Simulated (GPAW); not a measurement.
CaO (Fm-3m), treated twice.

It takes space group Fm-3m (No. 225, cubic). Conventional cell: a = 4.807 Å, b = 4.807 Å, c = 4.807 Å, α = 90.00°, β = 90.00°, γ = 90.00°. Nearest to Ca lie 6 O at 2.40 Å. Nearest to O lie 6 Ca at 2.40 Å. Farther neighbours and most contacts between anions are not listed.

```
Ca O
1.0
     0.00000    2.40356    2.40356
     2.40356    0.00000    2.40356
     2.40356    2.40356    0.00000
Ca O
1 1
Direct
  0.00000 0.00000 0.00000
  0.50000 0.50000 0.50000
```

The cell and positions are those that the Materials Project relaxed with its own functionals (PBE, PBE+U or r2SCAN), kept fixed.

The first (GPAW, G0W0 on PBE, PAW, 6×6×6 mesh, 88 bands, screening to 125 eV, Godby-Needs plasmon pole) moved the gap on the mesh from 3.69 eV to 6.06 eV.

What gap does the second give (GPAW, G0W0 with rALDA vertex on PBE, PAW, 6×6×6 mesh, 40 bands, screening to 75 eV, Godby-Needs plasmon pole)?

6.10 eV, that is +0.04 eV from the first. 

These stock PAW sets were not made for GW.

In the G0W0 with rALDA vertex run levels were corrected at 2 k points alone, so a gap called «on the mesh» is the least over those, and an edge elsewhere would be missed.

Wall times in the study that this comes from, which may hold more runs than are used here (GPAW, PBE, CaO, 2 atoms, k-mesh 6×6×6, cutoff 600 eV), all on 4 MPI ranks of Arm Neoverse V1, shared host:

| run | bands | screening cutoff | frequencies | wall time |
| --- | --- | --- | --- | --- |
| states at fixed density | 98 | – | – | 8.3 s |
| GW | 88 | 125 eV | plasmon pole | 2 min |
| GW | 40 | 75 eV | plasmon pole | 32 s |

Each time is that of one step. Some steps read the files of earlier runs, which need not all be listed here.

[Paths, hosts, dates, memory and timing lines, banners, echoed tables and standing remarks are left out of the program output.]

[Logs are printed without paths, hosts, clocks, repeated set-up lines and the standing remarks that a program may print on its own settings, such as how far it seeks lower states.]

[Runs of the session that timed out or met a known fault of the program may be left out.]

[Hosts, paths, dates, database ids (printed as entryN), source tags and the programs' standing remarks are cut or masked in the printed files.]
